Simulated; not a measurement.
**LaHg (Pm-3m): phonons and vibrational spectra**

Wanted: phonon frequencies of LaHg (Pm-3m) and what follows from them.

Method: DFT PBEsol, scalar-relativistic, plane waves, PAW; PAW set soft_1.

**1. Starting point**

It takes space group Pm-3m (No. 221, cubic). Conventional cell: a = 3.864 Å, b = 3.864 Å, c = 3.864 Å, α = 90.00°, β = 90.00°, γ = 90.00°. Nearest to La lie 8 Hg at 3.35 Å. Nearest to Hg lie 8 La at 3.35 Å. Farther neighbours are not listed.

**2. Relaxation**

Harmonic phonons are second derivatives at a point where the forces vanish, and they are wanted at zero stress, so atoms and cell are relaxed first.

input.yaml reads:

```yaml
crystal:
  lattice:
    - [3.864, 0.0, 0.0]
    - [0.0, 3.864, 0.0]
    - [0.0, 0.0, 3.864]
  atoms:
    - { symbol: La, position: [0.5, 0.5, 0.5] }
    - { symbol: Hg, position: [0.0, 0.0, 0.0] }
kpoints:
  mp_grid: { grid: [12, 12, 12] }
hamiltonian:
  xc: pbesol
  pseudopotentials: { kind: paw, paw: { folder: soft_1 }, xc_functional: pbe }
scf:
  occupations: { method: gaussian, width: 0.1 }
output:
  forces: true
  stress: true
  eigenvalues: true
  write_density: true
  write_potential: true
  elf: true
  volumetric_format: npy
relax:
  adjacent_minimum: "off"
  f_tol: 0.005
  max_steps: 80
  cell: { stress_tol: 0.05 }
```

On the command line:

```console
$ dft run input.yaml --threads 4 --pin off --max-ram 10240MiB --backend cpu --events-out ev --progress --plain --runs-dir out
```

Numbers of over 12 decimals in the logs are rounded to 6 here.

Log:

```text
Engine: dft, x86_64-unknown-linux-gnu
Pseudopotentials: kind: paw
Pseudopotential: La, paw, valence charge 11, recommended cutoff 420 eV (normal), soft_1/La.paw
Pseudopotential: Hg, paw, valence charge 20, recommended cutoff 420 eV (normal), soft_1/Hg.paw
Functional definition: PBEsol
  exchange = pbesol_x
  correlation = pbesol_c
Crystal: 2 atoms, lattice volume = 57.691 Å³
Basis set: ecut = 420 eV, 1141 PW (Γ), exchange–correlation on 54×54×54 points (8 copies of the dense FFT grid, shifted against one another)
Bands: 20, of which v1, the nominal top of the filled ones, is band 16 counted from 1 (15 counted from 0)
Symmetry: 48 space group operations
Space group: Pm-3m (ITA 221), of the structure as read, at distance tolerance 3.9e-5 Å
k-points: 84 of 1728
Non-local potential: La, projectors of the file, l = 0: 3, l = 1: 2, l = 2: 2, l = 3: 3
Non-local potential: Hg, projectors of the file, l = 0: 3, l = 1: 2, l = 2: 2, l = 3: 1
PAW form: soft (Blöchl's): semilocal exchange-correlation on the pseudo side does not see the compensation charge
PAW frozen core: La, regenerated for the run's functional, and the local potential with it (the file was generated under x = pbe(κ = 0.804, μ = 0.219515), c = pbe(β = 0.066725))
PAW frozen core: Hg, regenerated for the run's functional, and the local potential with it (the file was generated under x = pbe(κ = 0.804, μ = 0.219515), c = pbe(β = 0.066725))
PAW one-centre angular grid: La, 590 points (default); XC on 64 Gauss nodes
PAW one-centre angular grid: Hg, 590 points (default); XC on 64 Gauss nodes
Initial density: superposition of atomic densities (chi_scale 0.1, normalization cell, long waves kept (reshape's long-wave potential 0.00 eV rms))
Initial wavefunctions: pseudopotential atomic-orbital guess
Functional: x = pbesol(κ = 0.804, μ = 0.123457), c = pbesol(β = 0.046)
SCF iter   1: F=—  HF=-19835.838221 eV  |F-HF|=—  |Δ(HF+E_count)|=         —  Δρ=1.18e-1  dr2=1.65e1  ethr=3.10e-3  ⟨swp⟩=3.1  Hψ=5788  notcnv=0
preconditioner: auto → Kerker (q_TF=auto, 2.460 Å⁻¹)  [metal: Δε(μ)=0.014 eV  Ē_g=7.574 eV  σ=0.100 eV  W_gap=0.08  n_scr=18 (ndim 8)  ℏωp=22.4 eV  f_vac=0.000  D(μ)=4.54/eV (n_scr^D=56)]
SCF iter   2: F=—  HF=-19833.461692 eV  |F-HF|=—  |Δ(HF+E_count)|=    2.38e0  Δρ=5.15e-2  dr2=3.84e0  ethr=3.10e-3  ⟨swp⟩=2.5  Hψ=4026  notcnv=0
SCF iter   3: F=—  HF=-19832.716784 eV  |F-HF|=—  |Δ(HF+E_count)|=   7.45e-1  Δρ=2.19e-2  dr2=6.56e-1  ethr=3.10e-3  ⟨swp⟩=2.7  Hψ=3444  notcnv=0
SCF iter   4: F=—  HF=-19832.545579 eV  |F-HF|=—  |Δ(HF+E_count)|=   1.71e-1  Δρ=6.71e-3  dr2=2.60e-2  ethr=2.11e-3  ⟨swp⟩=3.2  Hψ=3386  notcnv=0
SCF iter   5: F=—  HF=-19832.536263 eV  |F-HF|=—  |Δ(HF+E_count)|=   9.32e-3  Δρ=1.75e-3  dr2=2.72e-3  ethr=8.37e-5  ⟨swp⟩=3.1  Hψ=3766  notcnv=0
SCF iter   6: F=—  HF=-19832.535734 eV  |F-HF|=—  |Δ(HF+E_count)|=   5.29e-4  Δρ=6.28e-4  dr2=1.93e-4  ethr=8.79e-6  ⟨swp⟩=2.0  Hψ=2639  notcnv=0
SCF iter   7: F=—  HF=-19832.535687 eV  |F-HF|=—  |Δ(HF+E_count)|=   4.76e-5  Δρ=7.98e-5  dr2=3.74e-6  ethr=6.23e-7  ⟨swp⟩=2.0  Hψ=3091  notcnv=0
SCF iter   8: F=—  HF=-19832.535684 eV  |F-HF|=—  |Δ(HF+E_count)|=   2.29e-6  Δρ=2.68e-5  dr2=5.31e-7  ethr=1.21e-8  ⟨swp⟩=2.0  Hψ=2892  notcnv=0
SCF iter   9: F=-19832.535684 eV  HF=-19832.535684 eV  |F-HF|=3.29e-8  |Δ(HF+E_count)|=   1.50e-7  Δρ=7.80e-6  dr2=4.12e-8  ethr=3.23e-10  ⟨swp⟩=11.4  Hψ=14536  notcnv=0
SCF 1 converged in 9 iterations: F = -19832.535684 eV  dr2 = 4.12e-8
  greatest PAW one-centre occupation: 1.000 electrons in one spin orbital (limit 2), on the Hg atom at site 1 (counted from 0), in its partial waves of l = 0
relax step   1: F+E_penalty+E_count = -19832.53568404 eV  Δ(F+E_penalty+E_count) = +0.000e0 eV  max|allowed force component| = 3.418e-30 eV/Å  Δτ_max = 0.0000 Å  P = -1.195 GPa  Ω = 57.691 Å³  (9 SCF iters, dr2 threshold 1.00e-7 eV, accepted)
Crystal: 2 atoms, lattice volume = 56.057 Å³
Basis set: ecut = 420 eV, 1045 PW (Γ), exchange–correlation on 54×54×54 points (8 copies of the dense FFT grid, shifted against one another)
Initial density: handed on by an earlier stage of this run
Initial wavefunctions: those handed on with the density
iter 1 solved again at ethr=3.48e-5 eV; its pass at ethr=3.10e-3 eV (dr2=1.08e-2 eV) is discarded
SCF iter   1: F=—  HF=-19832.543619 eV  |F-HF|=—  |Δ(HF+E_count)|=         —  Δρ=2.88e-3  dr2=1.09e-2  ethr=3.48e-5  ⟨swp⟩=1.4  Hψ=11433  notcnv=0
preconditioner: auto → Kerker (q_TF=auto, 2.472 Å⁻¹)  [metal: Δε(μ)=0.009 eV  Ē_g=9.954 eV  σ=0.100 eV  W_gap=0.05  n_scr=18 (ndim 8)  ℏωp=22.7 eV  f_vac=0.000  D(μ)=2.88/eV (n_scr^D=26)]
SCF iter   2: F=—  HF=-19832.541009 eV  |F-HF|=—  |Δ(HF+E_count)|=   2.61e-3  Δρ=1.38e-3  dr2=2.68e-3  ethr=3.48e-5  ⟨swp⟩=2.4  Hψ=2410  notcnv=0
SCF iter   3: F=—  HF=-19832.540192 eV  |F-HF|=—  |Δ(HF+E_count)|=   8.16e-4  Δρ=4.03e-4  dr2=1.54e-4  ethr=8.64e-6  ⟨swp⟩=2.0  Hψ=2286  notcnv=0
SCF iter   4: F=—  HF=-19832.540145 eV  |F-HF|=—  |Δ(HF+E_count)|=   4.70e-5  Δρ=7.79e-5  dr2=2.60e-6  ethr=4.97e-7  ⟨swp⟩=2.2  Hψ=2829  notcnv=0
SCF iter   5: F=-19832.540145 eV  HF=-19832.540145 eV  |F-HF|=2.41e-8  |Δ(HF+E_count)|=   2.82e-7  Δρ=1.44e-5  dr2=9.85e-8  ethr=6.45e-10  ⟨swp⟩=11.6  Hψ=16203  notcnv=0
SCF 2 converged in 5 iterations: F = -19832.540145 eV  dr2 = 9.85e-8
  Residual-converged pass: ⟨swp⟩=1.1  Hψ=2023  notcnv=0  max |occ|·‖R‖ = 7.0e-9 eV (tolerance 1.0e-8 eV)  dr2=9.85e-8  dr2_onsite=3.74e-8  max |Δocc| = 2.5e-10
relax step   2: F+E_penalty+E_count = -19832.54014504 eV  Δ(F+E_penalty+E_count) = -4.461e-3 eV  max|allowed force component| = 6.574e-31 eV/Å  Δτ_max = 0.0000 Å  P = +0.407 GPa  Ω = 56.057 Å³  energy of the carried Pulay correction = +2.220e-4 eV  (5 SCF iters, dr2 threshold 2.00e-7 eV, accepted)
Crystal: 2 atoms, lattice volume = 56.463 Å³
iter 1 solved again at ethr=1.60e-6 eV; its pass at ethr=3.10e-3 eV (dr2=4.96e-4 eV) is discarded
SCF iter   1: F=—  HF=-19832.540807 eV  |F-HF|=—  |Δ(HF+E_count)|=         —  Δρ=7.20e-4  dr2=6.96e-4  ethr=1.60e-6  ⟨swp⟩=2.0  Hψ=11255  notcnv=0
preconditioner: auto → Kerker (q_TF=auto, 2.469 Å⁻¹)  [metal: Δε(μ)=0.004 eV  Ē_g=10.029 eV  σ=0.100 eV  W_gap=0.02  n_scr=18 (ndim 8)  ℏωp=22.6 eV  f_vac=0.000  D(μ)=3.10/eV (n_scr^D=26)]
SCF iter   2: F=—  HF=-19832.540642 eV  |F-HF|=—  |Δ(HF+E_count)|=   1.65e-4  Δρ=3.50e-4  dr2=1.74e-4  ethr=1.60e-6  ⟨swp⟩=2.0  Hψ=2226  notcnv=0
SCF iter   3: F=—  HF=-19832.540584 eV  |F-HF|=—  |Δ(HF+E_count)|=   5.81e-5  Δρ=9.89e-5  dr2=8.86e-6  ethr=5.62e-7  ⟨swp⟩=2.0  Hψ=2290  notcnv=0
SCF iter   4: F=-19832.540582 eV  HF=-19832.540582 eV  |F-HF|=3.62e-8  |Δ(HF+E_count)|=   2.22e-6  Δρ=1.89e-5  dr2=1.51e-7  ethr=6.45e-10  ⟨swp⟩=9.1  Hψ=14416  notcnv=0
SCF 3 converged in 4 iterations: F = -19832.540582 eV  dr2 = 1.51e-7
  Residual-converged pass: ⟨swp⟩=1.0  Hψ=2017  notcnv=0  max |occ|·‖R‖ = 7.0e-9 eV (tolerance 1.0e-8 eV)  dr2=1.51e-7  dr2_onsite=1.43e-8  max |Δocc| = 4.0e-11
relax step   3: F+E_penalty+E_count = -19832.54058183 eV  Δ(F+E_penalty+E_count) = -4.368e-4 eV  max|allowed force component| = 8.415e-30 eV/Å  Δτ_max = 0.0000 Å  P = -0.015 GPa  Ω = 56.463 Å³  energy of the carried Pulay correction = +1.662e-4 eV  (4 SCF iters, dr2 threshold 2.00e-7 eV, accepted)
Initial wavefunctions: pseudopotential atomic-orbital guess (no wavefunctions were taken with the density)
iter 1 solved again at ethr=1.03e-8 eV; its pass at ethr=3.10e-3 eV (dr2=3.20e-6 eV) is discarded
SCF iter   1: F=—  HF=-19832.540414 eV  |F-HF|=—  |Δ(HF+E_count)|=         —  Δρ=3.66e-5  dr2=2.15e-7  ethr=1.03e-8  ⟨swp⟩=3.8  Hψ=12961  notcnv=0
preconditioner: auto → Kerker (q_TF=auto, 2.469 Å⁻¹)  [metal: Δε(μ)=0.004 eV  Ē_g=10.007 eV  σ=0.100 eV  W_gap=0.02  n_scr=18 (ndim 8)  ℏωp=22.6 eV  f_vac=0.000  D(μ)=3.07/eV (n_scr^D=26)]
SCF iter   2: F=—  HF=-19832.540412 eV  |F-HF|=—  |Δ(HF+E_count)|=   1.47e-6  Δρ=2.01e-5  dr2=7.62e-8  ethr=6.93e-10  ⟨swp⟩=1.6  Hψ=2000  notcnv=0
SCF iter   3: F=—  HF=-19832.540412 eV  |F-HF|=—  |Δ(HF+E_count)|=   1.28e-8  Δρ=2.15e-6  dr2=3.48e-9  ethr=2.46e-10  ⟨swp⟩=2.6  Hψ=2649  notcnv=0
SCF iter   4: F=—  HF=-19832.540412 eV  |F-HF|=—  |Δ(HF+E_count)|=  9.09e-11  Δρ=7.89e-7  dr2=4.71e-10  ethr=1.12e-11  ⟨swp⟩=2.2  Hψ=2203  notcnv=0
SCF iter   5: F=-19832.540412 eV  HF=-19832.540412 eV  |F-HF|=1.09e-11  |Δ(HF+E_count)|=  3.64e-11  Δρ=1.61e-7  dr2=1.19e-11  ethr=1.00e-12  ⟨swp⟩=5.4  Hψ=9021  notcnv=0
SCF 4 converged in 5 iterations: F = -19832.540412 eV  dr2 = 1.19e-11
relax step   4: F+E_penalty+E_count = -19832.54041238 eV  Δ(F+E_penalty+E_count) = +1.695e-4 eV  max|allowed force component| = 3.681e-30 eV/Å  Δτ_max = 0.0000 Å  P = -0.016 GPa  Ω = 56.463 Å³  stress off target by 1.61e-2 GPa  SCF on the basis re-selected at this cell (its energy is not comparable with the rows above)  (5 SCF iters)
basis re-selected at this cell: Δ(F+E_penalty+E_count) = +1.695e-4 eV, ΔP = -0.001 GPa vs the last step (what re-selecting the basis moved, of the pressure what is left beyond the Pulay correction that the steps carried, after the strain that the cell walked since its last selection, with what the two solves' SCF thresholds leave and, on support functions, any second-order correction that the steps lacked; it is no m [...]
SCF converged after 5 iterations
Free energy (F): -19832.540412 eV
Harris-Foulkes:  -19832.540412 eV  (|F-HF|=1.09e-11)
Internal energy: -19832.525056 eV  (E = F + TS)
E sigma→0 (E₀):  -19832.532734 eV
Entropy (-TS):   -0.015356 eV (-7.678 meV/atom)
Fermi energy:    13.759029 eV
--- Per-component energies (eV) ---
  E_band       = -438.916791
  E_kinetic    = 761.596569
  E_local      = -3230.074480  (includes V_loc(G=0)·N_el)
  E_nonlocal   = 173.605051
  E_hartree    = 1390.954059
  E_xc         = -351.813774
  E_vxc        = -395.100534  (∫ρ·V_xc dr)
  E_paw        = -15140.859725  (= ΣΔE_a)
  E_vpaw       = -530.852187  (= ΣTr[D̂ρ^β])
  E_aug_tail   = 0.000432  (compensation charges beyond the density's cutoff)
  E_ewald      = -3436.430934
  E_core_change = 0.497746  (= ΣΔE_core)
  E_smearing   = -0.015356  (= −TS)
  E_closure    = -0.000000  (closes the sum)
  Σ components = -19832.540412   (vs F -19832.540412, Δ=0.00e0)
--- Forces (eV/Å), atoms counted from 1 ---
  atom   1  La     0.00000000     0.00000000     0.00000000
  atom   2  Hg    -0.00000000     0.00000000    -0.00000000
  max |Σ_I F_I| component: 5.26e-30 eV/Å
--- Stress (GPa, compression-positive) ---
       -0.016059      -0.000000      -0.000000
       -0.000000      -0.016059      -0.000000
       -0.000000      -0.000000      -0.016059
  P = ⅓ Tr σ = -0.0161 GPa (-0.161 kbar)
--- Band table (eV; the first three rows and the last of 84) ---
  k-point 0: bands = [... 12 lower, 6.5793, 6.6524, 13.7052, 13.7052, 15.2194, 15.2194, 15.2194, 15.3263]
  k-point 1: bands = [... 12 lower, 6.5818, 6.7642, 13.6956, 13.7413, 15.1546, 15.2100, 15.2100, 15.3215]
  k-point 2: bands = [... 12 lower, 6.5888, 7.0854, 13.6688, 13.7105, 15.0064, 15.1715, 15.1715, 15.3084]
  k-point 83: bands = [... 12 lower, 6.9362, 10.9553, 11.5490, 11.5490, 11.5490, 15.3609, 15.3609, 15.3609]
--- Relaxed structure (3 steps of the walk, 3 accepted, 1 SCFs on fresh bases) ---
  F+E_penalty+E_count = -19832.54041238 eV   max|allowed force component| = 3.681e-30 eV/Å   (the final SCF, on the basis selected at the relaxed cell)
  cell:  # Å, volume = 56.4634 Å³
    - [3.836387, 0, 0]
    - [0, 3.836387, 0]
    - [0, 0, 3.836387]
  atoms:
    - { symbol: La, position: [0.500000, 0.500000, 0.500000] }
    - { symbol: Hg, position: [0, 0, 0] }
```

Wall time 4.1 s (4 threads of AMD EPYC 9R14 (Zen 4), shared host); peak memory 0.52 GiB; 15 s of CPU time.

Relaxation path:

| step | energy less that of the first step (eV) | largest force component (eV/Å) | pressure (GPa) | volume (Å³) |
| --- | --- | --- | --- | --- |
| 1 | 0.0000 | 0.0000 | -1.20 | 57.69 |
| 2 | -0.0045 | 0.0000 | 0.41 | 56.06 |
| 3 | -0.0049 | 0.0000 | -0.02 | 56.46 |
| 4* | -0.0047 | 0.0000 | -0.02 | 56.46 |

Relaxation steps marked * repeat the geometry before them on a plane-wave basis chosen anew for their cell, so energy and pressure can jump there.

Forces are held to the 48 operations that the run works with; a distortion that breaks them can't arise in this run.

| conventional cell, symmetrised | before | after | change |
| --- | --- | --- | --- |
| a (Å) | 3.864 | 3.836 | -0.7 % |
| b (Å) | 3.864 | 3.836 | -0.7 % |
| c (Å) | 3.864 | 3.836 | -0.7 % |
| volume (Å³/atom) | 28.85 | 28.23 | -2.1 % |

Final coordinates:

```
La Hg
1.0
     3.83639    0.00000    0.00000
     0.00000    3.83639    0.00000
     0.00000    0.00000    3.83639
La Hg
1 1
Direct
  0.50000 0.50000 0.50000
  0.00000 0.00000 0.00000
```

Numbers from this step:

| Quantity | Value |
| --- | --- |
| pressure | -0.01606 GPa |
| volume per atom | 28.23 Å³ |
| gap on the k-mesh | 0 eV |

Valence density in the ac plane at fractional y = 0.500, with atoms of La within 0.2 Å of it. It is the smooth field of the valence electrons, not physical close to the nuclei.

Values in e/Å³, 14 rows by 14 columns, each cell a mean:
```
0.1 0.1 0.1 0.1 0.1 0.1 0.1 0.1 0.1 0.1 0.1 0.1 0.1 0.1
0.1 0.1 0.1 0.1 0.1 0.1 0.2 0.2 0.2 0.1 0.1 0.1 0.1 0.1
0.1 0.1 0.1 0.1 0.2 0.3 0.5 0.5 0.4 0.3 0.2 0.1 0.1 0.1
0.1 0.1 0.1 0.2 0.4 0.8 1.0 1.1 1.0 0.7 0.4 0.2 0.1 0.1
0.1 0.1 0.2 0.4 0.8 1.3 1.6 1.6 1.5 1.2 0.7 0.3 0.1 0.1
0.1 0.1 0.2 0.6 1.2 1.7 1.7 1.8 1.7 1.5 1.0 0.4 0.2 0.1
0.1 0.1 0.2 0.6 1.3 1.7 1.8 1.8 1.8 1.6 1.1 0.5 0.2 0.1
0.1 0.1 0.2 0.6 1.2 1.7 1.7 1.8 1.7 1.6 1.0 0.5 0.2 0.1
0.1 0.1 0.2 0.4 0.9 1.5 1.7 1.7 1.7 1.3 0.8 0.3 0.1 0.1
0.1 0.1 0.1 0.3 0.5 0.9 1.2 1.3 1.2 0.8 0.4 0.2 0.1 0.1
0.1 0.1 0.1 0.1 0.3 0.4 0.6 0.6 0.6 0.4 0.2 0.1 0.1 0.1
0.1 0.1 0.1 0.1 0.1 0.2 0.2 0.2 0.2 0.2 0.1 0.1 0.1 0.1
0.1 0.1 0.1 0.1 0.1 0.1 0.1 0.1 0.1 0.1 0.1 0.1 0.1 0.1
0.1 0.1 0.1 0.1 0.1 0.1 0.1 0.1 0.1 0.1 0.1 0.1 0.1 0.1
```
Columns run along a (3.8 Å), rows up along c (3.8 Å). Atoms in or near the plane, at fractional coordinates: La at (0.50, 0.50).

Electrostatic potential energy in the ac plane at fractional y = 0.500, with atoms of La within 0.2 Å of it. With pseudopotentials it is smooth inside the atoms' cores, unlike the true potential.

Ten even steps from '0' (-27 eV) to '9' (17 eV), each cell a mean:
```
99999999999999
99999888889999
99988766678999
99886422257899
99874000015789
98851023102689
98751047302689
98751024202689
99863000004789
99875311146899
99987655578899
99998877888999
99999988899999
99999999999999
```
Columns run along a (3.8 Å; values clipped at the 3rd and 97th percentile), rows up along c (3.8 Å). Atoms in or near the plane, at fractional coordinates: La at (0.50, 0.50).

ELF in the ac plane at fractional y = 0.500, with atoms of La within 0.2 Å of it. It is the smooth field of the valence electrons, not physical close to the nuclei.

Ten even steps from '0' (0.04) to '9' (0.82), each cell a mean:
```
33221000011223
32211112111122
22112467642112
11126999985211
10159998998411
00279842599610
00389710289720
00379831499610
10269987899410
11137999996211
22113678752112
32111233211122
33221000001223
33321100011233
```
Columns run along a (3.8 Å), rows up along c (3.8 Å). Atoms in or near the plane, at fractional coordinates: La at (0.50, 0.50).

In this step the volume went from 28.85 to 28.23 Å³/atom.

**3. Tight relaxation**

Phonons need a cell at rest on their own settings, so the relaxation is repeated with tight tolerances on forces and stress on the k mesh and occupations of the first response run.

input.yaml, the sections that differ from step 2:

```yaml
crystal:
  lattice:
    - [3.836386976, 0.0, 0.0]
    - [0.0, 3.836386976, 0.0]
    - [0.0, 0.0, 3.836386976]
  atoms:
    - { symbol: La, position: [0.5, 0.5, 0.5] }
    - { symbol: Hg, position: [0.0, 0.0, 0.0] }
scf:
  occupations: { method: methfessel_paxton, width: 0.2 }
output:
  forces: true
  stress: true
  eigenvalues: true
relax:
  adjacent_minimum: "off"
  f_tol: 0.001
  max_steps: 60
  cell: { stress_tol: 0.01 }
# kpoints, hamiltonian: as in step 2
```

Log:

```text
[...]
Crystal: 2 atoms, lattice volume = 56.463 Å³
Basis set: ecut = 420 eV, 1141 PW (Γ), exchange–correlation on 54×54×54 points (8 copies of the dense FFT grid, shifted against one another)
Bands: 20, of which v1, the nominal top of the filled ones, is band 16 counted from 1 (15 counted from 0)
Symmetry: 48 space group operations
[...]
k-points: 84 of 1728
[...]
k-point 83: bands = [... 12 lower, 6.9392, 10.9572, 11.5490, 11.5490, 11.5490, 15.3600, 15.3600, 15.3600, ... 4 higher]
--- Relaxed structure (1 steps of the walk, 1 accepted, 1 SCFs on fresh bases) ---
[...]
cell:  # Å, volume = 56.4634 Å³
    - [3.836386976, 0.0, 0.0]
    - [0.0, 3.836386976, 0.0]
    - [0.0, 0.0, 3.836386976]
  atoms:
    - { symbol: La, position: [0.5, 0.5, 0.5] }
    - { symbol: Hg, position: [0.0, 0.0, 0.0] }
[key lines of the parts left out:]
SCF converged after 6 iterations
Free energy (F): -19832.534601 eV
Fermi energy:    13.762991 eV
P = ⅓ Tr σ = -0.0075 GPa (-0.075 kbar)
```

Run time: 2.4 s. Hardware: 4 threads; peak memory 0.51 GiB; 8.4 s of CPU time.

Little changed from the start: no atom moved by 0.005 Å and no cell edge by 0.1 %.

Numbers from this step:

* pressure: -0.007483 GPa

The forces vanish by symmetry and the pressure is -0.007 GPa, within the tolerances set. The cell now holds 28.23 Å³/atom.

[end of part 1 of 2]

[Logs are printed without paths, hosts, clocks, repeated set-up lines and the standing remarks that a program may print on its own settings, such as how far it seeks lower states.]

[Hosts, paths, dates, database ids (printed as entryN), source tags and the programs' standing remarks are cut or masked in the printed files.]
